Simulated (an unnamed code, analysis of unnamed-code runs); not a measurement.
# monolayer YCl3 with Re_Y, part 3 of 3

Question: what does Re_Y cost in monolayer YCl3, which spin state does it take, and where do its states lie against the vacuum level? Model: a cell of 32 host atoms with 1 Y taken out and 1 Re put in, with vacuum above and below.

unnamed code; plane-wave PAW DFT, PBE; supercells relaxed in a periodic cell with vacuum, the primitive cell and the final single points with the Coulomb interaction cut along the normal.

So far. Step 4 (Band edges against the vacuum level): The band edges were searched for over the zone, on the density of this mesh. The valence top lies 8.39 eV and the conduction bottom 3.27 eV below the vacuum level: a gap of 5.12 eV. Step 5 (Relaxing the neutral defect): With the common shift of the atoms taken out, the largest displacement is 0.32 Å, and the sheet with its defect is 0.03 Å thicker than the perfect one.

### Step 6. Energies and states on the vacuum scale

Level of this step: plane-wave PAW DFT, PBE, Coulomb cut-off along the normal; single point of a defect in a monolayer on the structure relaxed with PBE (unnamed code).

Single points with the cut-off give energies without the images along the normal, and levels against the vacuum; the images in the plane remain.

The cell differs from the one that the last finished run ended in (c 17.000 → 33.000 Å).

q0_M2.point.pbe/input.yaml reads:

```yaml
crystal:
  lattice:
    - [13.95851183, -0.01678431, 0.0]
    - [-6.95366942, 12.10317379, 0.0]
    - [0.0, 0.0, 33.0]
  atoms:
    - { symbol: "Y", position: [0.3613104, 0.0335203, 0.49939322] }
    - { symbol: "Y", position: [0.02183507, 0.35544636, 0.49974436] }
    - { symbol: Cl, position: [-0.00271016, -0.00444248, 0.54518777] }
    - { symbol: Cl, position: [0.18884659, 0.37472041, 0.54538571] }
    - { symbol: Cl, position: [0.3801413, 0.20678602, 0.54226104] }
    - { symbol: Cl, position: [0.3798498, 0.35809779, 0.45719818] }
    - { symbol: Cl, position: [-0.00302674, 0.18730016, 0.45414158] }
    - { symbol: Cl, position: [0.18891448, -0.0013597, 0.45408124] }
    - { symbol: "Y", position: [0.36144389, 0.51210574, 0.50008528] }
    - { symbol: "Y", position: [0.0218088, 0.85162573, 0.49986464] }
    - { symbol: Cl, position: [-0.01348638, 0.49215699, 0.54569765] }
    - { symbol: Cl, position: [0.19356109, 0.8858828, 0.5453067] }
    - { symbol: Cl, position: [0.37918063, 0.67964134, 0.54530608] }
    - { symbol: Cl, position: [0.37907972, 0.88401451, 0.45421926] }
    - { symbol: Cl, position: [-0.01391409, 0.6793524, 0.45404945] }
    - { symbol: Cl, position: [0.19346481, 0.49329642, 0.45443584] }
    - { symbol: "Y", position: [0.8531361, 0.01933358, 0.49963814] }
    - { symbol: Re, position: [0.51682372, 0.35133821, 0.49991282] }
    - { symbol: Cl, position: [0.49771745, -0.00117069, 0.54529592] }
    - { symbol: Cl, position: [0.66436147, 0.35758829, 0.54091297] }
    - { symbol: Cl, position: [0.8773501, 0.18728302, 0.54512779] }
    - { symbol: Cl, position: [0.8746946, 0.37635955, 0.4540887] }
    - { symbol: Cl, position: [0.50947092, 0.20580091, 0.45671773] }
    - { symbol: Cl, position: [0.68503976, -0.00533053, 0.45416309] }
    - { symbol: "Y", position: [0.8400003, 0.51267374, 0.49998961] }
    - { symbol: "Y", position: [0.51719899, 0.85069777, 0.49978851] }
    - { symbol: Cl, position: [0.50907224, 0.48856399, 0.54341666] }
    - { symbol: Cl, position: [0.68568456, 0.87548605, 0.54524602] }
    - { symbol: Cl, position: [0.8748965, 0.68409491, 0.54568284] }
    - { symbol: Cl, position: [0.87770278, 0.87554328, 0.45427796] }
    - { symbol: Cl, position: [0.498061, 0.68326937, 0.4542928] }
    - { symbol: Cl, position: [0.6638725, 0.49231679, 0.45893415] }
  periodic: [true, true, false]
basis:
  ecutwfc: 420
  xc_grid: 2
hamiltonian:
  xc: pbe
kpoints:
  mp_grid: { grid: [1, 1, 1] }
magnetization:
  spin_polarized: true
  initial_magnetization: 2
  spin_locking: { lock_magnetization: hard }
scf:
  occupations: { method: fermi_dirac, width: 0.01 }
  max_iter: 60
output:
  forces: true
  eigenvalues: true
  eigenstates: { localisation: true }
  populations: true
  band_densities: [{ bands: [v1, v1] }, { bands: [c1, c1] }]
  write_density: true
  write_potential: true
  volumetric_format: npy
checkpoint:
  write: "../q0_M2.point.pbe.run"
  compress: false
  write_wavefunctions: false
  write_every: 100000
```

Command:

```
> dft run input.yaml --threads 4 --pin off --max-ram 9420MiB --backend cpu --events-out ev --progress --plain --runs-dir out
```

Numbers of over 12 decimals in the logs are rounded to 6 here.

What it wrote:

```text
[...]
Crystal: 32 atoms, lattice volume = 5571.244 Å³
Basis set: ecut = 420 eV, 109037 PW (Γ), exchange–correlation on 192×192×450 points (8 copies of the dense FFT grid, shifted against one another)
Bands: 163, of which v1, the nominal top of the filled ones, is band 130 counted from 1 (129 counted from 0)
Symmetry: 1 space group operations
[...]
k-points: 1
[...]
Starting moments: Σ|m| = 2 μB on 32 of 32 sites
[...]
SCF iter   1: F=—  HF=-63766.876215 eV  |F-HF|=—  |Δ(HF+E_count)|=         —  Δρ=7.03e-3 (↑6.84e-3 ↓7.03e-3)  dr2=1.14e1  dr2_m=6.89e-1  M=2.000 μB ∫|m|=2.066 μB  β_m=0.30  ethr=3.10e-3  ⟨swp⟩=9.0  Hψ=1410  notcnv=0  defer=16
[...]
spin=Collinear: Resta preconditioning applied to the charge; magnetization (m = ρ↑ − ρ↓) channel mixes plain (no charge-response kernel on spin).
SCF iter   2: F=—  HF=-63775.340531 eV  |F-HF|=—  |Δ(HF+E_count)|=    8.46e0  Δρ=4.61e-3 (↑4.61e-3 ↓4.59e-3)  dr2=4.04e0  dr2_m=3.78e-1  M=2.000 μB ∫|m|=2.077 μB  β_m=0.52  ethr=3.10e-3  ⟨swp⟩=2.0  Hψ=506  notcnv=0  defer=49
[...]
SCF iter  22: F=-63782.495817 eV  HF=-63782.495817 eV  |F-HF|=1.19e-9  |Δ(HF+E_count)|=   7.73e-9  Δρ=3.55e-7 (↑9.53e-8 ↓3.55e-7)  dr2=5.38e-9  dr2_m=1.97e-9  M=2.000 μB ∫|m|=2.205 μB  ethr=4.24e-12  ⟨swp⟩=9.5  Hψ=1920  notcnv=0
SCF 1 converged in 22 iterations: F = -63782.495817 eV  dr2 = 5.38e-9
[...]
SCF converged after 22 iterations
[...]
Magnetization: 2.0000 μB (131.0000 up, 129.0000 down)
Absolute magnetization: 2.2026 μB (∫|ρ↑−ρ↓|, with the PAW one-centre terms)
[...]
Per-site moments (μB) at R_I (Å): [(0.00211998, 1.097202), (0.000160291, 1.097199), (4.5218407056618874e-5, 1.097362), [... 29 left out ...]
Free energy (F): -63782.495817 eV
[...]
Internal energy: -63782.495817 eV  (E = F + TS)
E sigma→0 (E₀):  -63782.495817 eV
Entropy (-TS):   -0.000000 eV (-0.000 meV/atom)
Fermi energy:    -4.825507 (↑ -4.448826, ↓ -4.825507) eV
[...]
--- Forces (eV/Å), atoms counted from 1 ---
  atom   1  Y      0.00175793    -0.00017281     0.00471483
  atom   2  Y      0.00268119    -0.00206198    -0.00479304
  [... 2 atoms left out ...]
  atom   5  Cl     0.00209599    -0.00443607    -0.00249666
  atom   6  Cl    -0.00826033     0.00357726    -0.00013930
  [... 2 atoms left out ...]
  atom   9  Y      0.00052171    -0.00026117    -0.00326331
  [... 8 atoms left out ...]
  atom  18  Re     0.01572381     0.01161405    -0.00299178
  [... 1 atom left out ...]
  atom  20  Cl    -0.00493405    -0.00506421    -0.00071551
  [... 2 atoms left out ...]
  atom  23  Cl    -0.00596851     0.00994072    -0.00001677
  [... 1 atom left out ...]
  atom  25  Y      0.00133561     0.00030481    -0.00001533
  [... 1 atom left out ...]
  atom  27  Cl     0.00629711    -0.01077220     0.00157758
  [... 4 atoms left out ...]
  atom  32  Cl    -0.00789271    -0.00518744     0.00566461
  max |Σ_I F_I| component: 1.80e-5 eV/Å
--- Band table (eV) ---
[...]
° read free of the cell's end (the report's vacuum.weakly_bound_levels)
--- Löwdin populations: 32 sites ---
  site symbol       q [e]    m [muB]
     0      Y      9.9527     0.0053
     1      Y      9.9563     0.0009
  [... 2 atoms left out ...]
     4     Cl      7.2482     0.0450
     5     Cl      7.2477     0.0423
  [... 2 atoms left out ...]
     8      Y      9.9543     0.0040
  [... 8 atoms left out ...]
    17     Re     14.1829     1.7432
  [... 1 atom left out ...]
    19     Cl      7.2575     0.0359
  [... 2 atoms left out ...]
    22     Cl      7.2590     0.0219
  [... 1 atom left out ...]
    24      Y      9.9546     0.0040
  [... 1 atom left out ...]
    26     Cl      7.2566     0.0237
  [... 4 atoms left out ...]
    31     Cl      7.2564     0.0401
  spilling = 0.003754 (of n_electrons = 260.000000)
--- Band densities, each state counted as filled ---
  window                                       electrons  max residual (eV)  cut levels
  bands: [v1, v1]                    1.000000 + 1.000000             2.2e-4           1
  bands: [c1, c1]                    1.000000 + 1.000000             1.4e-4           0
```

The job ended after 2.5 min (4 threads of Arm Neoverse V1, shared host; peak memory 6.1 GiB).

With the cut-off the largest force on the relaxed structure is 0.020 eV/Å, so the structure stays at rest.

States next to the filling edge at the first k-point, on the run's own zero (eigenstates.tsv). The participation number counts the atoms that a state is spread over, of 32; bands count from 0.

| spin | band | energy (eV) | occupation | participation | largest share on | share |
| --- | --- | --- | --- | --- | --- | --- |
| down | 123 | -8.356 | 1.00 | 16.1 | Cl28 | 0.12 |
| down | 124 | -8.356 | 1.00 | 15.7 | Cl6 | 0.12 |
| down | 125 | -8.355 | 1.00 | 17.9 | Cl22 | 0.10 |
| down | 126 | -8.317 | 1.00 | 5.9 | Cl27 | 0.33 |
| down | 127 | -8.305 | 1.00 | 5.4 | Cl23 | 0.34 |
| down | 128 | -4.965 | 1.00 | 2.1 | Re18 | 0.69 |
| down | 129 | -4.680 | 0.00 | 2.0 | Re18 | 0.70 |
| down | 130 | -4.679 | 0.00 | 2.0 | Re18 | 0.69 |
| down | 131 | -3.218 | 0.00 | 15.1 | Y10 | 0.12 |
| down | 132 | -3.208 | 0.00 | 12.5 | Y25 | 0.20 |
| down | 133 | -3.167 | 0.00 | 13.1 | Y17 | 0.17 |
| up | 125 | -8.360 | 1.00 | 16.9 | Cl22 | 0.11 |
| up | 126 | -8.352 | 1.00 | 12.4 | Cl27 | 0.21 |
| up | 127 | -8.329 | 1.00 | 8.2 | Cl23 | 0.26 |
| up | 128 | -6.120 | 1.00 | 2.2 | Re18 | 0.66 |
| up | 129 | -6.119 | 1.00 | 2.2 | Re18 | 0.66 |
| up | 130 | -5.496 | 1.00 | 2.1 | Re18 | 0.69 |
| up | 131 | -3.399 | 0.00 | 6.2 | Re18 | 0.35 |
| up | 132 | -3.387 | 0.00 | 6.6 | Re18 | 0.32 |
| up | 133 | -3.175 | 0.00 | 13.7 | Y17 | 0.15 |
| up | 134 | -3.157 | 0.00 | 9.4 | Y26 | 0.26 |
| up | 135 | -3.151 | 0.00 | 10.1 | Y2 | 0.19 |

Under PBE at the zone centre alone, the highest filled state is spin down, spread over 2 of 32 atoms, and the lowest empty one, 0.28 eV above it, is spin down, spread over 2 of 32 atoms.

Valence electrons by atom (Löwdin), nearest atoms first, with the excess over far atoms of the same element, which can also hold differences between inequivalent host sites (the log counts sites from 0):

| atom | distance from the centre (Å) | electrons | excess |
| --- | --- | --- | --- |
| Re18 | 0.03 | 14.183 | - |
| Cl20 | 2.41 | 7.258 | -0.054 |
| Cl32 | 2.41 | 7.256 | -0.055 |
| Cl5 | 2.43 | 7.248 | -0.063 |
| Cl6 | 2.44 | 7.248 | -0.064 |
| Cl27 | 2.44 | 7.257 | -0.055 |
| Cl23 | 2.44 | 7.259 | -0.053 |
| Y9 | 3.84 | 9.954 | -0.006 |

The largest moments in the atoms' spheres: Re18 1.24, Cl5 0.03, Cl6 0.03, Cl32 0.03, Cl20 0.03, Cl27 0.02 μB.

Spin density in the ca plane at fractional y = 0.352, through the centre, with atoms of Y and Cl and Re within 0.45 Å of it.

Ten even steps from '0' (-0.01 e/Å³) to '9' (0.55 e/Å³), each cell a mean:
```
00000000000000000000000000000000000000000000
00000000000000000000000000000000000000000000
00000000000000000000000000000000000000000000
00000000000000000000000000000000000000000000
00000000000000000000000000000000000000000000
00000000000000000000000000000000000000000000
00000000000000000000000000000000000000000000
00000000000000000000000000000000000000000000
00000000000000000000000000000000000000000000
00000000000000000000133100000000000000000000
00000000000000000001398211000000000000000000
00000000000000000001344431000000000000000000
00000000000000000000118941000000000000000000
00000000000000000000002210000000000000000000
00000000000000000000000000000000000000000000
00000000000000000000000000000000000000000000
00000000000000000000000000000000000000000000
00000000000000000000000000000000000000000000
00000000000000000000000000000000000000000000
00000000000000000000000000000000000000000000
00000000000000000000000000000000000000000000
00000000000000000000000000000000000000000000
00000000000000000000000000000000000000000000
00000000000000000000000000000000000000000000
```
Columns run along c (16.0 Å, from fractional 0.26 to 0.74 of the cell), rows up along a (14.0 Å). Atoms in or near the plane, at fractional coordinates: Y at (0.50, 0.02), Cl at (0.55, 0.19), Cl at (0.46, 0.38), Re at (0.50, 0.52), Cl at (0.54, 0.66), Cl at (0.45, 0.87).

Valence density in the ca plane at fractional y = 0.352, through the centre, with atoms of Y and Cl and Re within 0.45 Å of it. It is the smooth field of the valence electrons, not physical close to the nuclei.

Ten steps, logarithmic in the rise over the least value, from '0' (0.0 e/Å³) to '9' (6.7 e/Å³), each cell a mean:
```
00000000000000001123567652110000000000000000
00000000000000013454433211110000000000000000
00000000000000135666531101100000000000000000
00000000000000136666531000000000000000000000
00000000000000124555321000000000000000000000
00000000000000001222110112211000000000000000
00000000000000000000001345553100000000000000
00000000000000000000012466565310000000000000
00000000000000000011112466665310000000000000
00000000000000000112344455543100000000000000
00000000000000000124689864321000000000000000
00000000000000000124799985210000000000000000
00000000000000001234578763210000000000000000
00000000000000024566544322110000000000000000
00000000000000135656642111100000000000000000
00000000000000135666642100000000000000000000
00000000000000012444321000000000000000000000
00000000000000000111100123332100000000000000
00000000000000000000001246665310000000000000
00000000000000000000001356666410000000000000
00000000000000000011111356665310000000000000
00000000000000000111234434432100000000000000
00000000000000000013578763110000000000000000
00000000000000000013688873100000000000000000
```
Columns run along c (16.0 Å, from fractional 0.26 to 0.74 of the cell), rows up along a (14.0 Å). Atoms in or near the plane, at fractional coordinates: Y at (0.50, 0.02), Cl at (0.55, 0.19), Cl at (0.46, 0.38), Re at (0.50, 0.52), Cl at (0.54, 0.66), Cl at (0.45, 0.87).

Electrostatic potential energy in the ca plane at fractional y = 0.352, through the centre, with atoms of Y and Cl and Re within 0.45 Å of it. With pseudopotentials it is smooth inside the atoms' cores, unlike the true potential.

Ten even steps from '0' (-46 eV) to '9' (0 eV), each cell a mean:
```
99999999999999999987511147899999999999999999
99999999999999999777877788999999999999999999
99999999999999995102689999999999999999999999
99999999999999985001699999999999999999999999
99999999999999998657899999999999999999999999
99999999999999999999999999999999999999999999
99999999999999999999999986578999999999999999
99999999999999999999999830006999999999999999
99999999999999999999999830016999999999999999
99999999999999999999876676679999999999999999
99999999999999999998400037999999999999999999
99999999999999999997100016999999999999999999
99999999999999999987410148999999999999999999
99999999999999998544677789999999999999999999
99999999999999995000389999999999999999999999
99999999999999996101589999999999999999999999
99999999999999999877899999999999999999999999
99999999999999999999999999999999999999999999
99999999999999999999999985347999999999999999
99999999999999999999999850004899999999999999
99999999999999999999988874236999999999999999
99999999999999999998765678889999999999999999
99999999999999999987300037899999999999999999
99999999999999999986100016899999999999999999
```
Columns run along c (16.0 Å, from fractional 0.26 to 0.74 of the cell; values clipped at the 3rd and 97th percentile), rows up along a (14.0 Å). Atoms in or near the plane, at fractional coordinates: Y at (0.50, 0.02), Cl at (0.55, 0.19), Cl at (0.46, 0.38), Re at (0.50, 0.52), Cl at (0.54, 0.66), Cl at (0.45, 0.87).

Formation energy from total energies, with Y (hcp) and Re (hcp) as references:

| total moment (μB) | formation energy (eV) |
| --- | --- |
| 2 | 8.25 |

At the limits that the elements set: -1.17 eV (Cl-rich) and 8.25 eV (Y-rich); other compounds of these elements are not counted.

Levels in the gap that spread over about a quarter of the atoms at most (wider ones, and those within about 0.1 eV of an edge, are left out):

| spin | occupation | above the perfect sheet's valence top (eV) | atoms it spreads over |
| --- | --- | --- | --- |
| down | 1.00 | 3.42 | 2.1 |
| down | 0.00 | 3.71 | 2.0 |
| down | 0.00 | 3.71 | 2.0 |
| up | 1.00 | 2.27 | 2.2 |
| up | 1.00 | 2.27 | 2.2 |
| up | 1.00 | 2.89 | 2.1 |
| up | 0.00 | 4.99 | 6.2 |
| up | 0.00 | 5.00 | 6.6 |

### Step 7. Results

| Property | Result |
| --- | --- |
| valence top of the perfect sheet below vacuum | 8.39 eV |
| gap of the perfect sheet (PBE) | 5.12 eV |
| largest displacement, common shift taken out | 0.32 Å |
| atoms nearest to the centre | Re 0.03, Cl 2.41, Cl 2.41, Cl 2.43, Cl 2.44, Cl 2.44, Cl 2.44 Å |
| formation energy, elements as references (PBE) | 8.25 eV |
| moment of the lowest state among those obtained | 2 μB |
| levels over 0.1 eV inside the gap, on about a quarter of the atoms or fewer | 8 |

**Reading.** Under PBE the neutral defect costs 8.25 eV against the perfect sheet and the elements' reference phases, with the moment held at 2 μB, the only one obtained. No energy on this scale was obtained at 0 μB, so a lower state may exist and the spin state is open. 8 localised Kohn–Sham levels lie inside the gap, counting those on about a quarter of the atoms or fewer and clear of the band edges; the highest filled one is 3.42 eV above the valence top; the lowest empty one is 1.41 eV below the conduction bottom. Not obtained: single point, charge 0, PBE at 0 μB (not converged), single point, charge 0, PBE0 at 0 μB (time limit) and single point, charge 0, PBE0 at 2 μB (time limit). What this leaves open: the images lie 14.0 Å apart in the plane; semilocal functionals make the gap too small and spread bound carriers; Kohn–Sham levels are not transition levels, and excitons, strong in sheets, are left out; spin–orbit coupling, which matters for the heavy atoms here, is left out; a free-standing sheet, no substrate.

[Logs are printed without paths, hosts, clocks, repeated set-up lines and the standing remarks that a program may print on its own settings, such as how far it seeks lower states.]

[Hosts, paths, dates, database ids (printed as entryN), source tags and the programs' standing remarks are cut or masked in the printed files.]

[Maps of the electrostatic potential energy from the unnamed code leave out the sawtooth potential of an applied field or a dipole correction, so their vacuum need not be flat.]
